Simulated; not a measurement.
**Defect states of Li on the K site in KF**

Aim: see whether Li on the K site in KF puts levels into the gap, and how many-body corrections move them.

Method: LDA, HSE06 and G0W0 in a supercell, plane waves, PAW.

Report form: the programs' logs are mostly left out.

### 1. Set-up

The cell holds 32 atoms: 1 Li, 15 K and 16 F. Cell: a = 9.256 Å, b = 9.256 Å, c = 9.256 Å, α = 109.5°, β = 109.5°, γ = 109.5°. It derives from KF. Nearest the centre at fractional (0.000, 0.000, 0.000): Li1 at 0.00 Å, F18 at 2.45 Å, F32 at 2.45 Å, F21 at 2.45 Å, F22 at 2.45 Å, F29 at 2.45 Å, F20 at 2.45 Å, K8 at 3.72 Å.

The structure was relaxed with LDA (ions only). The runs that relaxed it are not among those shown.

### 2. The perfect supercell: LDA

This step: DFT, LDA, plane waves, PAW; PAW set soft_1.

The input, input.yaml:

```yaml
crystal:
  lattice:
    - [-5.3437, 5.3437, 5.3437]
    - [5.3437, -5.3437, 5.3437]
    - [5.3437, 5.3437, -5.3437]
  atoms:
    - { symbol: K, position: [0.0, 0.0, 0.0] }
    - { symbol: K, position: [0.25, 0.25, 0.5] }
    - { symbol: K, position: [0.5, 0.5, 0.0] }
    - { symbol: K, position: [0.75, 0.75, 0.5] }
    - { symbol: K, position: [0.25, 0.5, 0.25] }
    - { symbol: K, position: [0.5, 0.75, 0.75] }
    - { symbol: K, position: [0.75, 0.0, 0.25] }
    - { symbol: K, position: [0.0, 0.25, 0.75] }
[... 20 atom lines left out ...]
    - { symbol: F, position: [0.25, 0.0, 0.25] }
    - { symbol: F, position: [0.5, 0.25, 0.75] }
    - { symbol: F, position: [0.75, 0.5, 0.25] }
    - { symbol: F, position: [0.0, 0.75, 0.75] }
kpoints:
  mp_grid: { grid: [2, 2, 2] }
hamiltonian:
  xc: lda
  pseudopotentials: { kind: paw, paw: { folder: soft_1 }, xc_functional: pbe }
scf:
  occupations: { method: fixed }
  n_extra_bands: 11
output:
  eigenvalues: true
```

On the command line:

```console
$ dft run input.yaml --threads 4 --pin off --max-ram 17510MiB --backend cpu --events-out ev --progress --plain --runs-dir out
```

Elapsed: 3.6 s, on 4 threads of Arm Neoverse V2, shared host; peak memory 1.3 GiB.

This step gave:

* gap: 5.806 eV
* valence top at: k = Γ
* conduction bottom at: k = Γ
* least direct gap: 5.806 eV

In a supercell the zone is folded, so edges from different points of the primitive zone can meet at one k.

### 3. The perfect supercell: G0W0

Now the one-shot GW correction: screening in the RPA, then the self-energy of the levels asked for. This step takes PAW set soft_1 files.

This step: G0W0 on LDA, plane waves, PAW; PAW set soft_1.

Changes to input.yaml since step 2:

```diff
@@ -45,4 +45,6 @@
   occupations: { method: fixed }
-  n_extra_bands: 11
-output:
-  eigenvalues: true
+gw:
+  n_empty_bands: 726
+  ecut_chi: 90.0
+  qp_bands: [v5, c5]
+  screening: { model: contour_deformation }
```

It took 6.5 min on 4 threads; peak memory 7 GiB; 25 min of CPU time.

Numbers from this step:

- bands summed: 854
- RPA ε∞ on this mesh (eigenvalues): 1.960, 1.960, 1.960
- plane waves in the screening matrix: 1205
- G0W0 gap on the mesh: 9.512 eV
- k of the valence top: 0, 0, 0
- k of the conduction bottom: 0, 0, 0
- starting gap on the mesh: 5.806 eV
- least direct G0W0 gap on the computed points: 9.512 eV

The gap on the mesh goes from 5.81 eV to 9.51 eV, a correction of +3.71 eV. Between the two edge states, bare exchange in place of the xc potential would open the gap by 12.33 eV, and correlation takes back 8.62 eV.

### 4. The perfect supercell: HSE06

HSE06 mixes in a quarter of exact exchange at short range. Exchange couples all pairs of k points, which makes a full band path dear, so levels are read on the mesh and at chosen points.

This step: DFT, HSE06, plane waves, PAW; PAW set soft_1.

Changes to input.yaml since step 3:

```diff
@@ -41,10 +41,8 @@
 hamiltonian:
-  xc: lda
-  pseudopotentials: { kind: paw, paw: { folder: soft_1 }, xc_functional: pbe }
+  xc: hse06
+  pseudopotentials: { kind: paw, paw: { folder: soft_1 } }
 scf:
   occupations: { method: fixed }
-gw:
-  n_empty_bands: 726
-  ecut_chi: 90.0
-  qp_bands: [v5, c5]
-  screening: { model: contour_deformation }
+  n_extra_bands: 7
+output:
+  eigenvalues: true
```

Run time: 74 s. Hardware: 4 threads; peak memory 5.1 GiB.

Numbers from this step:

* gap: 8.182 eV
* valence top at: k = Γ
* conduction bottom at: k = Γ
* least direct gap: 8.182 eV

The gap stands +2.38 eV against LDA.

### 5. Is the closed shell lowest? The triplet at this geometry

This step: DFT, LDA, plane waves, PAW; PAW set soft_1.

The input, input.yaml:

```yaml
crystal:
  lattice:
    - [-5.3437, 5.3437, 5.3437]
    - [5.3437, -5.3437, 5.3437]
    - [5.3437, 5.3437, -5.3437]
  atoms:
    - { symbol: Li, position: [0.0, 0.0, 0.0] }
    - { symbol: K, position: [0.2458034982, 0.2458034982, 0.4916069965] }
    - { symbol: K, position: [0.5, 0.5, 0.0] }
    - { symbol: K, position: [0.7541965018, 0.7541965018, 0.5083930035] }
    - { symbol: K, position: [0.2458034982, 0.4916069965, 0.2458034982] }
    - { symbol: K, position: [0.5083930035, 0.7541965018, 0.7541965018] }
    - { symbol: K, position: [0.7541965018, 0.0, 0.2458034982] }
    - { symbol: K, position: [0.0, 0.2458034982, 0.7541965018] }
[... 20 atom lines left out ...]
    - { symbol: F, position: [0.2291321256, 0.0, 0.2291321256] }
    - { symbol: F, position: [0.5, 0.25, 0.75] }
    - { symbol: F, position: [0.75, 0.5, 0.25] }
    - { symbol: F, position: [0.0, 0.7708678744, 0.7708678744] }
kpoints:
  mp_grid: { grid: [2, 2, 2] }
hamiltonian:
  xc: lda
  pseudopotentials: { kind: paw, paw: { folder: soft_1 }, xc_functional: pbe }
scf:
  occupations: { method: fermi_dirac, width: 0.01 }
  n_extra_bands: 14
output:
  eigenvalues: true
magnetization:
  spin_polarized: true
  initial_magnetization: 2.0
  spin_locking: { lock_magnetization: hard }
```

It took 12 s on 4 threads; peak memory 1.7 GiB.

### 6. The defect cell: LDA

Changes to input.yaml since step 5:

```diff
@@ -44,9 +44,17 @@
 scf:
-  occupations: { method: fermi_dirac, width: 0.01 }
-  n_extra_bands: 14
+  occupations: { method: fixed }
+  n_extra_bands: 11
 output:
   eigenvalues: true
-magnetization:
-  spin_polarized: true
-  initial_magnetization: 2.0
-  spin_locking: { lock_magnetization: hard }
+  band_densities:
+    - { bands: [v5, v5] }
+    - { bands: [v4, v4] }
+    - { bands: [v3, v3] }
+    - { bands: [v2, v2] }
+    - { bands: [v1, v1] }
+    - { bands: [c1, c1] }
+    - { bands: [c2, c2] }
+    - { bands: [c3, c3] }
+    - { bands: [c4, c4] }
+    - { bands: [c5, c5] }
+  volumetric_format: npy
```

Elapsed: 9 s, on 4 threads; peak memory 1.4 GiB; 35 s of CPU time.

This step gave:

```
highest filled to lowest empty level : 5.642 eV
highest filled level at              : k = Γ
lowest empty level at                : k = Γ
least direct gap                     : 5.642 eV
```

Levels on the run's own zero; densities are means over the k mesh. Frontier bands, by row:

| band | lowest (eV) | highest (eV) | share of its density within 3 A of the centre | share of the cell's volume | participation ratio |
| --- | --- | --- | --- | --- | --- |
| v5 | 0.6371 | 0.7056 | 0.7413 | 0.1848 | 0.0171 |
| v4 | 0.6703 | 0.7056 | 0.6307 | 0.1848 | 0.0302 |
| v3 | 0.677 | 0.7541 | 0.5367 | 0.1848 | 0.0363 |
| v2 | 0.7029 | 0.7541 | 0.3666 | 0.1848 | 0.0457 |
| v1 | 0.7215 | 0.7541 | 0.4848 | 0.1848 | 0.0436 |
| c1 | 6.396 | 8.125 | 0.1095 | 0.1848 | 0.547 |
| c2 | 7.484 | 8.659 | 0.1817 | 0.1848 | 0.6312 |
| c3 | 8.14 | 8.679 | 0.1401 | 0.1848 | 0.4518 |
| c4 | 8.268 | 8.903 | 0.0595 | 0.1848 | 0.5285 |
| c5 | 8.268 | 9.155 | 0.1547 | 0.1848 | 0.5043 |

Band density in the ac plane at fractional y = 0.000, through the centre, with atoms of Li and K and F within 0.45 Å of it.

Ten steps, logarithmic in the rise over the least value, from '_' (0.00 Å⁻³) to '@' (0.54 Å⁻³), each cell a mean:
```
____________________________________________________
__________________________________________......____
______________________________________..::----::____
______________________________________::****++::..__
__________________________________..--++@@@@++::____
________________________________..--**@@@@##--..____
________________________________..==**%%**::..______
________________________________..--==++--..________
________________________________....::::..__________
____________________________________________________
__________________________....______________________
____________________________..______________________
______________________....__________________________
________________________..__________________________
____________........________________________________
__________..::----::________________________________
__________--****++::..______________________________
______..--++@@@@++::________________________________
____..--**@@@@**--..________________________________
____..==##@@**::..__________________________________
____..--====::..____________________________________
____....::....______________________________________
____________________________________________________
____________________________________________________
```
Columns run along a (9.3 Å), rows up along c (9.3 Å). Atoms in or near the plane, at fractional coordinates: Li at (0.00, 0.00), K at (0.75, 0.25), K at (0.50, 0.50), K at (0.25, 0.75), F at (0.00, 0.50), F at (0.77, 0.77), F at (0.50, 0.00), F at (0.23, 0.23).

Band density in the ac plane at fractional y = 0.000, through the centre, with atoms of Li and K and F within 0.45 Å of it.

Ten steps, logarithmic in the rise over the least value, from '0' (0.00 Å⁻³) to '9' (0.35 Å⁻³), each cell a mean:
```
00000000000000000000000000
00000000000000000000000000
00000000000000000011210000
00000000000000000124531000
00000010000000000258853100
00000100000000000258974100
00000001000000000125753100
00000000000000000013321000
00000000000000000001100000
00000000000000000000000000
00000000000000000000000000
00000000000000000000000000
00000000000000000000000000
00000000000000000000000000
00000000000000000000000000
00001221000000000000000000
00012553100000000000000000
00025885310000000011000000
00025897410000000000100000
00013575210000000000000000
00001332100000000000000000
00000110000000000000000000
00000000000000000000000000
00000000000000000000000000
```
Columns run along a (9.3 Å), rows up along c (9.3 Å). Atoms in or near the plane, at fractional coordinates: Li at (0.00, 0.00), K at (0.75, 0.25), K at (0.50, 0.50), K at (0.25, 0.75), F at (0.00, 0.50), F at (0.77, 0.77), F at (0.50, 0.00), F at (0.23, 0.23).

The triplet lies +6.57 eV from this closed shell.

### 7. The defect cell: G0W0, 2×2×2 mesh, 726 empty bands, screening to 90 eV, PAW set soft_1 files

This step: G0W0 on LDA, plane waves, PAW; PAW set soft_1.

Changes to input.yaml since step 6:

```diff
@@ -45,16 +45,6 @@
   occupations: { method: fixed }
-  n_extra_bands: 11
-output:
-  eigenvalues: true
-  band_densities:
-    - { bands: [v5, v5] }
-    - { bands: [v4, v4] }
-    - { bands: [v3, v3] }
-    - { bands: [v2, v2] }
-    - { bands: [v1, v1] }
-    - { bands: [c1, c1] }
-    - { bands: [c2, c2] }
-    - { bands: [c3, c3] }
-    - { bands: [c4, c4] }
-    - { bands: [c5, c5] }
-  volumetric_format: npy
+gw:
+  n_empty_bands: 726
+  ecut_chi: 90.0
+  qp_bands: [v5, c5]
+  screening: { model: contour_deformation }
```

Elapsed: 5.6 min, on 4 threads; peak memory 6 GiB; 22 min of CPU time.

This step gave:

| Property | Result |
| --- | --- |
| bands summed | 851 |
| RPA ε∞ on this mesh (eigenvalues) | 1.946, 1.946, 1.946 |
| plane waves in the screening matrix | 1205 |
| q-points in the mesh | 8 |
| G0W0, highest filled to lowest empty level | 9.337 eV |
| k of the highest filled level | 0, 0, 0 |
| k of the lowest empty level | 0, 0, 0 |
| the same at the start | 5.642 eV |
| Z of the highest filled level | 0.7812 |
| Z of the lowest empty level | 0.8889 |
| least direct G0W0 gap on the computed points | 9.337 eV |

The gap on the mesh goes from 5.64 eV to 9.34 eV, a correction of +3.70 eV. Between the two edge states, bare exchange in place of the xc potential would open the gap by 12.27 eV, and correlation takes back 8.58 eV.

### 8. The defect cell: HSE06

This step: DFT, HSE06, plane waves, PAW; PAW set soft_1.

Changes to input.yaml since step 7:

```diff
@@ -41,10 +41,8 @@
 hamiltonian:
-  xc: lda
-  pseudopotentials: { kind: paw, paw: { folder: soft_1 }, xc_functional: pbe }
+  xc: hse06
+  pseudopotentials: { kind: paw, paw: { folder: soft_1 } }
 scf:
   occupations: { method: fixed }
-gw:
-  n_empty_bands: 726
-  ecut_chi: 90.0
-  qp_bands: [v5, c5]
-  screening: { model: contour_deformation }
+  n_extra_bands: 7
+output:
+  eigenvalues: true
```

Wall time 72 s (4 threads); peak memory 5.3 GiB; 4.5 min of CPU time.

Numbers from this step:

```
highest filled to lowest empty level : 7.992 eV
highest filled level at              : k = Γ
lowest empty level at                : k = Γ
least direct gap                     : 7.992 eV
exact-exchange fraction              : 0.25
```

The gap stands +2.35 eV against LDA.

### 9. Levels and corrections

Bands near the gap of the defect cell: share of density within 3 Å of the centre, width over the mesh, and mean G0W0 correction less that of v1. Within a degenerate set only the sum of the shares has meaning.

| band | share near centre | LDA width (eV) | mean correction (eV) | Z |
| --- | --- | --- | --- | --- |
| v5 | 0.74 | 0.07 | −0.01 | 0.78 |
| v4 | 0.63 | 0.04 | −0.01 | 0.78 |
| v3 | 0.54 | 0.08 | −0.01 | 0.78 |
| v2 | 0.37 | 0.05 | −0.002 | 0.78 |
| v1 | 0.48 | 0.03 | +0.00 | 0.78 |
| c1 | 0.11 | 1.73 | +3.80 | 0.88 |
| c2 | 0.18 | 1.17 | +3.99 | 0.88 |
| c3 | 0.14 | 0.54 | +4.07 | 0.88 |
| c4 | 0.06 | 0.63 | +4.08 | 0.88 |
| c5 | 0.15 | 0.89 | +4.01 | 0.88 |

| level | gap, perfect (eV) | highest filled to lowest empty, defect cell (eV) |
| --- | --- | --- |
| LDA | 5.81 | 5.64 |
| HSE06 | 8.18 | 7.99 |
| G0W0 | 9.51 | 9.34 |

### 10. Summary of results

| Quantity | Value |
| --- | --- |
| LDA, defect cell | 5.64 eV |
| HSE06, defect cell | 7.99 eV |
| G0W0, defect cell | 9.34 eV |
| G0W0, perfect cell | 9.51 eV |
| supercell | 32 atoms, 2×2×2 mesh |
| known limits | not at the basis limit |

In words: Bands v5 and v4 gather near the defect (share of density 0.74 and 0.63, against 0.18 of the volume). G0W0 opens the host gap by +3.71 eV and the separation of highest filled and lowest empty level in the defect cell by +3.70 eV. Levels are vertical, at one geometry; charge transition levels would need relaxation in each state.

[Paths, hosts, dates, memory and timing lines, banners, echoed tables and standing remarks are left out of the program output.]

[Logs are printed without paths, hosts, clocks, repeated set-up lines and the standing remarks that a program may print on its own settings, such as how far it seeks lower states.]

[Runs of the session that timed out or met a known fault of the program may be left out.]

[Cells called generated may have been cut or substituted from an entry of the Crystallography Open Database or the Materials Project.]

[Hosts, paths, dates, database ids (printed as entryN), source tags and the programs' standing remarks are cut or masked in the printed files.]
